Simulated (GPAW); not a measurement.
## SnS2 (P6_3mc): G0W0 with GPAW, start to end

Aim: the G0W0 gap of SnS2 (P6_3mc) on LDA, step by step.

Calculated with GPAW 26.7.0; LDA and many-body steps on it, plane waves.

## (1) The starting structure

It takes space group P6_3mc (No. 186, hexagonal). Conventional cell: a = 3.676 Å, b = 3.676 Å, c = 12.339 Å, α = 90.00°, β = 90.00°, γ = 120.00°. Nearest to Sn lie 6 S at 2.58 Å. Nearest to S lie 3 Sn at 2.58 Å. Nearest to S lie 3 Sn at 2.58 Å. Farther neighbours and most contacts between anions are not listed.

The cell and positions are those that the Materials Project relaxed with its own functionals (PBE, PBE+U or r2SCAN), kept fixed. This is not the form that SnS2 usually takes at ambient conditions.

## (2) Ground state

This step: GPAW 26.7.0; DFT, LDA, plane waves, PAW.

The ground-state density comes first.

run.py

```python
import json
import numpy as np
from gpaw.mpi import world
from ase import Atoms
from gpaw import GPAW, PW, FermiDirac

atoms = Atoms(['Sn', 'Sn', 'S', 'S', 'S', 'S'],
    cell=[[3.6758468805, 0.0000000000, 0.0000000000],
      [-1.8379234402, 3.1833767789, 0.0000000000],
      [0.0000000000, 0.0000000000, 12.3389486200]],
    scaled_positions=[[0.3333333333, 0.6666666667, 0.6250000000],
      [0.6666666667, 0.3333333333, 0.1250000000],
      [0.6666666667, 0.3333333333, 0.7434041200],
      [0.3333333333, 0.6666666667, 0.2434041200],
      [0.0000000000, 0.0000000000, 0.0065878100],
      [0.0000000000, 0.0000000000, 0.5065878100]],
    pbc=(True, True, True))
calc = GPAW(mode=PW(450),
    xc='LDA',
    kpts={'size': (6, 6, 2), 'gamma': True},
    occupations=FermiDirac(0.001),
    nbands=-9,
    convergence={'density': 1e-6, 'bands': -3},
    maxiter=100,
    txt='gs.txt')
atoms.calc = calc
res = {'energy': atoms.get_potential_energy()}
kpts = calc.get_ibz_k_points()
res['kpts'] = kpts
res['eigenvalues'] = [calc.get_eigenvalues(kpt=k) for k in range(len(kpts))]
res['n_electrons'] = calc.get_number_of_electrons()
calc.write('gs.gpw')

if world.rank == 0:
    with open('result.json', 'w') as f:
        json.dump(res, f, default=lambda x: x.tolist())
```

Launch:

```console
$ mpirun -n 4 gpaw python run.py
```

Numbers of over 12 decimals in the logs are rounded to 6 here.

Log:

```text
__  _  _
 | _ |_)|_||  |
 |__||  | ||/\| - 26.7.0

Input parameters:
  mode=PW(ecut=450.000000),
  convergence={'density': 1e-06, 'bands': -3},
  kpts=MonkhorstPack(size=(6, 6, 2), gamma=True),
  maxiter=100,
  nbands=-9,
  occupations=Occupations(name='fermi-dirac', width=0.001, fixmagmom=False),
  xc=XC(name='LDA')
  [... matrices ...]
Diagonalizing LCAO Hamiltonian
Converting LCAO to pw mode

            S

        Sn

       S

        S

            Sn

       S

Atoms  # Å, Bohr magnetons
|   | symbol |         x |        y |        z |    initial magnetic moments |
| 0 |     Sn | -0.000000 | 2.122251 | 7.711843 | ( 0.0000,  0.0000,  0.0000) |
| 1 |     Sn |  1.837923 | 1.061126 | 1.542369 | ( 0.0000,  0.0000,  0.0000) |
| 2 |      S |  1.837923 | 1.061126 | 9.172825 | ( 0.0000,  0.0000,  0.0000) |
| 3 |      S | -0.000000 | 2.122251 | 3.003351 | ( 0.0000,  0.0000,  0.0000) |
| 4 |      S |  0.000000 | 0.000000 | 0.081287 | ( 0.0000,  0.0000,  0.0000) |
| 5 |      S |  0.000000 | 0.000000 | 6.250761 | ( 0.0000,  0.0000,  0.0000) |

Unit cell  # Å
| periodic |         x |        y |         z |   lengths |     angles |
|      yes |  3.675847 | 0.000000 |  0.000000 |  3.675847 |  90.000000 |
|      yes | -1.837923 | 3.183377 |  0.000000 |  3.675847 |  90.000000 |
|      yes |  0.000000 | 0.000000 | 12.338949 | 12.338949 | 120.000000 |

Number of symmetries: 6
Symmetry operations  # r_c * U_cc + t_c -> r_c
|   | kind |            matrix            |
| 0 |  σ   |  1, 1, 0,  0,-1, 0,  0, 0, 1 |
| 1 |  E   |  1, 0, 0,  0, 1, 0,  0, 0, 1 |
| 2 |  C3  |  0, 1, 0, -1,-1, 0,  0, 0, 1 |
| 3 |  σ   |  0,-1, 0, -1, 0, 0,  0, 0, 1 |
| 4 |  σ   | -1, 0, 0,  1, 1, 0,  0, 0, 1 |
| 5 |  C3  | -1,-1, 0,  1, 0, 0,  0, 0, 1 |

BZ-sampling:
  Number of BZ points: 72
  Number of IBZ points: 14

  Monkhorst-Pack size: [6, 6, 2]
  Monkhorst-Pack shift: [0.083333, 0.083333, 0.25]

K-points  # in reciprocal-cell coordinates
|     |                                coordinates |     weight |
|   0 | (  0.00000000,   0.00000000,   0.00000000) | 0.01388889 |
|   1 | (  0.00000000,   0.00000000,   0.50000000) | 0.01388889 |
|   2 | (  0.16666667,   0.00000000,   0.00000000) | 0.08333333 |
|   3 | (  0.16666667,   0.00000000,   0.50000000) | 0.08333333 |
|   4 | (  0.33333333,  -0.16666667,   0.00000000) | 0.08333333 |
|   5 | (  0.33333333,  -0.16666667,   0.50000000) | 0.08333333 |
|   6 | (  0.33333333,   0.00000000,   0.00000000) | 0.08333333 |
|   7 | (  0.33333333,   0.00000000,   0.50000000) | 0.08333333 |
|   8 | (  0.33333333,   0.33333333,   0.00000000) | 0.02777778 |
|   9 | (  0.33333333,   0.33333333,   0.50000000) | 0.02777778 |
| ... |                                            |            |
|  13 | (  0.50000000,   0.50000000,   0.50000000) | 0.04166667 |

Plane wave coefficients: 3155
Cutoff: 450.000000 eV

Spin-components: 1 (collinear spins)
Bands:           35
Projectors:      32
Spin-degeneracy: 2
Datatype:        complex128

  Storage: CPU
  Wave functions: 24_421_600 bytes (6_105_400 per core)
  Projectors: 18_141_760 bytes (4_535_440 per core)
  [... matrices ...]
Parallelization:
  kpt:    4
  domain: 1
  band:   1

Density:
  Valence electrons: 52.0
  Components: 1
  Grid points: [18 18 63]
  Charge: 0.0  # |e|

Potential:
  Grid points: [18 18 63]

species:
  Sn:
    name:    Tin
    Z:       50.0
    valence: 14
    core:    36
    charge:  0.0  # [|e|]
    compensation charges:
      type: gauss
      rc: 0.38  # [Å]
      lmax: 2
    cutoffs:
      filter: 2.23  # [Å]
      core: 2.35  # [Å]
    projectors
    | kind |    occ | energy [eV] | rcut [Å] |
    |   5s |  2.000 |     -10.799 |    1.201 |
    |   5p |  2.000 |      -3.869 |    1.270 |
    |   4d | 10.000 |     -25.910 |    1.185 |
    |    s |        |      16.413 |    1.201 |
    |    p |        |      23.342 |    1.270 |
    |    d |        |       1.302 |    1.185 |

    Using partial waves for Sn as LCAO basis

  S:
    name:    Sulfur
    Z:       16.0
    valence: 6
    core:    10
    charge:  0.0  # [|e|]
    compensation charges:
      type: gauss
      rc: 0.24  # [Å]
      lmax: 2
    cutoffs:
      filter: 1.77  # [Å]
      core: 1.66  # [Å]
    projectors
    | kind |    occ | energy [eV] | rcut [Å] |
    |   3s |  2.000 |     -17.278 |    0.974 |
    |   3p |  4.000 |      -7.106 |    0.979 |
    |    s |        |       9.933 |    0.974 |
    |    p |        |      20.105 |    0.979 |
    |    d |        |       0.000 |    0.900 |

    Using partial waves for S as LCAO basis

Reference energy: -379029.509396  # eV

eigensolver:
  PPCG
  Converge bands: -3
  niter=2

density mixing:
  MSR1-Mixer
  Pratt-step length: 0.05
  Maximum mixing coefficient: 0.75
  Old densities: 10
  SVD Regularization: 0.005
  Good broyden scale: 1.0
  Trust region scale: 1.0
  Backstep threshold: 4.0
  History deletion threshold: 6.0
  Fourier metric: weight=20.0, sigma=0.015

occupation numbers:
  Fermi-Dirac:
    width: 0.0010  # eV

poisson solver:
  ecut: 3600.000000  # eV

xc functional:
  name: None

Initialization done in: 0.913 s

convergence criteria:
- Maximum integral of absolute [dens]ity change: 1e-06 electrons / valence electron
- Maximum [total energy] change in last 3 cyles: 0.0005 eV / valence electron
- Maximum integral of absolute [eigenst]ate change: 4e-08 eV^2 / valence electron
maximum number of iterations: 100

SCF iterations
|iter     |     time |      energy | eigst |  dens |
|iter:   1|  |  -31.279458 | +0.66 |       |
|iter:   2|  |  -31.142960 | -0.85 | -1.15 |
|iter:   3|  |  -30.556768 | -1.20 | -1.21 |
|iter:   4|  |  -30.430750 | -1.33 | -1.53 |
|iter:   5|  |  -30.410371 | -2.06 | -1.89 |
|iter:   6|  |  -30.417769c| -1.83 | -2.50 |
|iter:   7|  |  -30.408144c| -2.23 | -2.39 |
|iter:   8|  |  -30.408157c| -3.25 | -3.34 |
|iter:   9|  |  -30.408158c| -3.82 | -3.79 |
|iter:  10|  |  -30.408157c| -4.27 | -4.16 |
|iter:  11|  |  -30.408157c| -5.14 | -4.53 |
|iter:  12|  |  -30.408157c| -6.05 | -5.13 |
|iter:  13|  |  -30.408157c| -6.97 | -5.63 |
|iter:  14|  |  -30.408157c| -7.84c| -5.95 |
|iter:  15|  |  -30.408157c| -8.48c| -6.47c|

Converged in 15 steps
SCF loop duration: 10.179 s (0.679 s/step)
Energy contributions relative to reference atoms: (reference = -379029.509396)
  [... matrices ...]
Energy contributions:
  Kinetic:          33.389208
  Coulomb:         -31.198652
  Zero:              0.028936
  External:          0.000000
  Xc:              -32.627650
  Entropy:          -0.000000
  Spinorbit:         0.000000
  ----------------------------
  Free energy:     -30.408157
  Extrapolated:    -30.408157

dipole moment: (-11.787721, -20.416931, -37.731395)  # |e|*Ang

Fermi level: 4.392
Eigenvalues  # (at kpt = [0.000, 0.000, 0.000])
| band index |      eig [eV] | occ [0-2] |
|          0 |       -17.079 |     2.000 |
|        ... |               |           |
|         18 |         3.013 |     2.000 |
|         19 |         3.076 |     2.000 |
|         20 |         3.076 |     2.000 |
|         21 |         3.423 |     2.000 |
|         22 |         3.423 |     2.000 |
|         23 |         3.499 |     2.000 |
|         24 |         3.499 |     2.000 |
|         25 |         3.579 |     2.000 |
|         26 |         5.401 |     0.000 |
[...]
|         30 |         8.797 |     0.000 |
|         31 |         8.797 |     0.000 |
|         32 |         8.874 |     0.000 |
|         33 |         8.874 |     0.000 |
|         34 |        12.728 |     0.000 |

Gap: 1.236 eV
Transition (v -> c):
  (s=0, k=4, n=25, [0.33, -0.17, 0.00]) -> (s=0, k=12, n=26, [0.50, 0.50, 0.00])
Direct/indirect transitions are different
Direct gap: 1.442 eV
Transition at: (s=0, k=12, n=25, [0.50, 0.50, 0.00])
# Writing to gs.gpw (mode='')
  [... matrices ...]
```

It took 13 s on 4 MPI ranks of Arm Neoverse V2, shared host; peak memory 0.75 GiB; 50 s of CPU time.

This step gave:

- total energy: -30.41 eV
- gap: 1.236 eV
- k of the valence top: 0.3333, -0.1667, 0
- k of the conduction bottom: 0.5, 0.5, 0
- least direct gap: 1.442 eV

The gap is indirect, with the least direct gap 0.21 eV higher.

## (3) Empty states on the mesh, 3×3×1 mesh, 125 bands

The sums over transitions need many empty states on a uniform mesh; this step solves for them.

run.py

```python
import json
import numpy as np
from gpaw.mpi import world
from gpaw import GPAW

calc = GPAW('gs.gpw').fixed_density(kpts={'size': (3, 3, 1), 'gamma': True},
    nbands=145,
    convergence={'bands': 125},
    txt='nscf.txt')
calc.write('full.gpw', mode='all')
res = {}
kpts = calc.get_ibz_k_points()
res['kpts'] = kpts
res['eigenvalues'] = [calc.get_eigenvalues(kpt=k) for k in range(len(kpts))]
res['n_electrons'] = calc.get_number_of_electrons()

if world.rank == 0:
    with open('result.json', 'w') as f:
        json.dump(res, f, default=lambda x: x.tolist())
```

Launch:

```console
$ mpirun -n 4 gpaw python run.py
```

Log:

```text
Diagonalizing LCAO Hamiltonian
Converting LCAO to pw mode
convergence criteria:
- Maximum integral of absolute [eigenst]ate change: 4e-08 eV^2 / valence electron
maximum number of iterations: 100

SCF iterations
|iter     |     time |      energy | eigst |  dens |
|iter:   1|  |             | +3.73 |       |
|iter:   2|  |             | +2.52 |       |
|iter:   3|  |             | +1.46 |       |
[...]
|iter:  14|  |             | -6.96 |       |
|iter:  15|  |             | -7.15 |       |
|iter:  16|  |             | -7.70c|       |
SCF steps: 16
  __  _  _
 | _ |_)|_||  |
 |__||  | ||/\| - 26.7.0

Input parameters:
  mode=PW(ecut=450.000000),
  convergence={'bands': 125},
  gpts=array([18, 18, 63]),
  kpts=MonkhorstPack(size=(3, 3, 1), gamma=True),
  maxiter=100,
  nbands=145,
  occupations=Occupations(name='fermi-dirac', width=0.001, fixmagmom=False),
  parallel={},
  xc=XC(name='LDA')
# Writing to full.gpw (mode='all')
  [... matrices ...]

timing:  # [seconds]
  Total: 0.039  # ━━━━━━━━━━━━━━━━━━━━━━━━━━━━━━━━━━━━━━━━━━━━━━━━━━━━━━━━━━━
```

It took 13 s on 4 MPI ranks; peak memory 0.7 GiB; 53 s of CPU time.

Numbers from this step:

* gap: 1.819 eV
* k of the valence top: 0, 0, 0
* k of the conduction bottom: 0.3333, 0, 0
* least direct gap: 1.822 eV
* k points computed: 3
* lowest point of the top converged band, above the valence top: 38.23 eV

On this mesh the gap is 1.819 eV. The earlier step found 1.236 eV, so this mesh misses an edge.

## (4) Screening and self-energy, 3×3×1 mesh, 115 bands, screening to 50 eV

G0W0 replaces the xc potential by the self-energy, built once from these orbitals. Only a window of levels is corrected, while the sums run over the empty bands that the input names.

This step: G0W0 on LDA, plane waves, PAW.

run.py

```python
import json
import numpy as np
from gpaw.mpi import world
from gpaw.response.g0w0 import G0W0

gw = G0W0('full.gpw',
    filename='gw',
    kpts=[0, 1],
    bands=(24, 28),
    ecut=50,
    nbands=115,
    integrate_gamma='WS',
    ppa=True)
gw.calculate()
res = {mode: {k: v for k, v in r.items() if k != 'sigma_eskwn'}
       for mode, r in gw.all_results.items()}

if world.rank == 0:
    with open('result.json', 'w') as f:
        json.dump(res, f, default=lambda x: x.tolist())
```

Launch:

```console
$ mpirun -n 4 gpaw python run.py
```

Log:

```text
Using integrator: PointIntegrator
FrequencyGridDescriptor(from 0.000+0.000j to 0.000+27.211j eV, 2 points)
Nonperiodic BCs:  [False False False]
Using integrator: PointIntegrator
FrequencyGridDescriptor(from 0.000+0.000j to 0.000+27.211j eV, 2 points)
Nonperiodic BCs:  [False False False]
  ___  _ _ _
 |   || | | |
 | | || | | |
 |__ ||_____|
 |___|

BZ k-points: Symmetries present (total): 6

  [... matrices ...]
9 k-points: 3 x 3 x 1 Monkhorst-Pack grid
3 k-points in the irreducible part of the Brillouin zone
       k-points in crystal coordinates                weights
   0:     0.00000000    0.00000000    0.00000000          1/9
   1:     0.33333333    0.00000000    0.00000000          6/9
   2:     0.33333333    0.33333333    0.00000000          2/9

Distributing spins, k-points and bands (1 x 2 x 4) over 4 processes
Number of blocks: 1

Quasi particle states:
k-points (IBZ indices): [0, 1]
Band range: (24, 28)
  [... matrices ...]
Computational parameters:
Plane wave cut-off: 50 eV
Number of bands: 115
Coulomb cutoff: None
Broadening: 0.1 eV

fxc modes: GW
Kernel: RPA
Using Godby-Needs plasmon-pole approximation:
  Fitting energy: i*E0, E0 = 1.000 Hartree
Summing all q:

Calculating screened Coulomb potential
No Coulomb truncation
FrequencyGridDescriptor(from 0.000+0.000j to 0.000+27.211j eV, 2 points)
Removing empty qpoint cache files...

Calculating chi0 body with:
    Ground state adapter containing:
    Number of spins: 1
    Number of kpoints: 9
    Number of irreducible kpoints: 3
    Number of completely occupied states: 26
    Number of partially occupied states: 26
    Occupied states memory: 8.098022 M / cpu

    Linear response parametrization:
    q_c: [0.0, 0.0, 0.0]
    Number of frequency points: 2
    Planewave cutoff: 50.0
    Number of bands: 115
    Number of planewaves: 111
    Broadening (eta): 1e-06
    comm.size: 4
    kncomm.size: 4
    blockcomm.size: 1

    Memory estimate of potentially large arrays:
        chi0_wGG: 0.376007 M / cpu
Integrating chi0 body.

Symmetries of q_c:
    Direct symmetries (Uq -> q): 6
    Indirect symmetries (TUq -> q): 6
In total 12 allowed symmetries.

  [... matrices ...]
3 groups of equivalent kpoints. 66.666667% reduction.

Integral kind: response function
Integrating chi0 head and wings.

Symmetries of q_c:
    Direct symmetries (Uq -> q): 6
    Indirect symmetries (TUq -> q): 6
In total 12 allowed symmetries.

  [... matrices ...]
3 groups of equivalent kpoints. 66.666667% reduction.

Integral kind: response function wings

Calculating chi0 body with:
    Ground state adapter containing:
    Number of spins: 1
    Number of kpoints: 9
    Number of irreducible kpoints: 3
    Number of completely occupied states: 26
    Number of partially occupied states: 26
    Occupied states memory: 8.098022 M / cpu

[... the further q-points ...]

Results:
f:      Occupation numbers
eps:     KS-eigenvalues [eV]
vxc:     KS vxc [eV]
exx:     Exact exchange [eV]
sigma:   Self-energies [eV]
dsigma:  Self-energy derivatives
Z:       Renormalization factors
qp:      QP-energies [eV]

k-point 0 (0): (0.000, 0.000, 0.000)                GW
band       f     eps     vxc     exx   sigma  dsigma       Z      qp
                                                                   GW
  24   1.000   3.499 -16.163 -18.616   2.563  -0.291   0.775   3.584
  25   1.000   3.579 -15.639 -18.318   2.773  -0.294   0.773   3.651
  26   0.000   5.401 -15.600 -11.199  -2.878  -0.246   0.803   6.623
  27   0.000   6.420 -16.598 -11.933  -2.951  -0.258   0.795   7.782

k-point 1 (1): (0.333, 0.000, 0.000)                GW
band       f     eps     vxc     exx   sigma  dsigma       Z      qp
                                                                   GW
  24   1.000   3.461 -15.548 -18.180   2.676  -0.292   0.774   3.496
  25   1.000   3.511 -16.026 -18.476   2.550  -0.292   0.774   3.588
  26   0.000   5.397 -14.744 -10.546  -2.721  -0.254   0.798   6.576
  27   0.000   5.669 -14.909 -10.575  -2.816  -0.255   0.797   6.879
```

Run time: 8.9 s. Hardware: 4 MPI ranks; peak memory 1.3 GiB; 35 s of CPU time.

Numbers from this step:

| Quantity | Value |
| --- | --- |
| G0W0 gap on the points computed | 2.924 eV |
| least direct G0W0 gap on the computed points | 2.972 eV |
| Z at the valence top | 0.7729 |
| Z at the conduction bottom | 0.7975 |
| starting gap on the mesh | 1.819 eV |
| k of the valence top | 0, 0, 0 |
| k of the conduction bottom | 0.3333, 0, 0 |

The gap on the mesh goes from 1.82 eV to 2.92 eV, a correction of +1.11 eV. The start differs from the 1.24 eV found before because the two sample other k points.

Limits: finite bands, cutoff and mesh; no spin-orbit coupling; coarse k mesh. v1 is the top filled band, c1 the lowest empty one. The levels before and after the correction (eV, zero at the valence-band top of each column):

```tsv
	conduction bottom	valence top
Kohn-Sham	1.82	0.00
G0W0	2.92	0.00
```

```tsv
	level	energy (eV)
Kohn-Sham	Γ v2	-0.080
Kohn-Sham	Γ v1	0.000
Kohn-Sham	Γ c1	1.822
Kohn-Sham	Γ c2	2.842
Kohn-Sham	(0.333 0 0) v2	-0.118
Kohn-Sham	(0.333 0 0) v1	-0.068
Kohn-Sham	(0.333 0 0) c1	1.819
Kohn-Sham	(0.333 0 0) c2	2.090
G0W0	Γ v2	-0.068
G0W0	Γ v1	0.000
G0W0	Γ c1	2.972
G0W0	Γ c2	4.131
G0W0	(0.333 0 0) v2	-0.156
G0W0	(0.333 0 0) v1	-0.063
G0W0	(0.333 0 0) c1	2.924
G0W0	(0.333 0 0) c2	3.227
```

## (5) Where the time went

Times are wall times on 4 MPI ranks of Arm Neoverse V2, shared host, good to a factor of about two.

```tsv
step	time	share	memory (GiB)
ground state	13 s	36 %	0.75
empty states on the mesh	13 s	39 %	0.7
screening and self-energy	8.9 s	25 %	1.3
```

## (6) Outcome

```json
{"LDA gap": "1.24 eV, indirect", "G0W0 gap on the mesh": "2.92 eV", "G0W0 gap over the zone (rigid shift)": "2.34 eV", "GW settings": "3×3×1 mesh, 115 bands, screening to 50 eV, Godby-Needs plasmon pole", "known limits": "not at the basis limit; no spin-orbit coupling; coarse k mesh"}
```

G0W0 moves the gap on the mesh from 1.82 eV to 2.92 eV (+1.11 eV), with Z of 0.77 and 0.80 at the edges. The mesh misses the band edges by 0.58 eV in all; a rigid shift gives 2.34 eV for the zone. Only 2 of the mesh's irreducible points were corrected, so a valley elsewhere could overtake. Bands and cutoff are finite, so the gap is not at the basis limit. The miss can reach some tenths of an eV and take either sign; the mesh is an error of its own. These stock PAW sets were not made for GW. In the G0W0 run levels were corrected at 2 k points alone, so a gap called «on the mesh» is the least over those, and an edge elsewhere would be missed. A denser mesh or path gives a starting gap of 1.24 eV: the GW mesh misses a band edge, so its gaps are not the fundamental one. The 3×3×1 mesh is coarse for this cell, which bears on the long-range parts of exchange and screening. The many-body steps are scalar-relativistic: spin-orbit coupling is not in them.

[Paths, hosts, dates, memory and timing lines, banners, echoed tables and standing remarks are left out of the program output.]

[Logs are printed without paths, hosts, clocks, repeated set-up lines and the standing remarks that a program may print on its own settings, such as how far it seeks lower states.]

[Runs of the session that timed out or met a known fault of the program may be left out.]

[Hosts, paths, dates, database ids (printed as entryN), source tags and the programs' standing remarks are cut or masked in the printed files.]
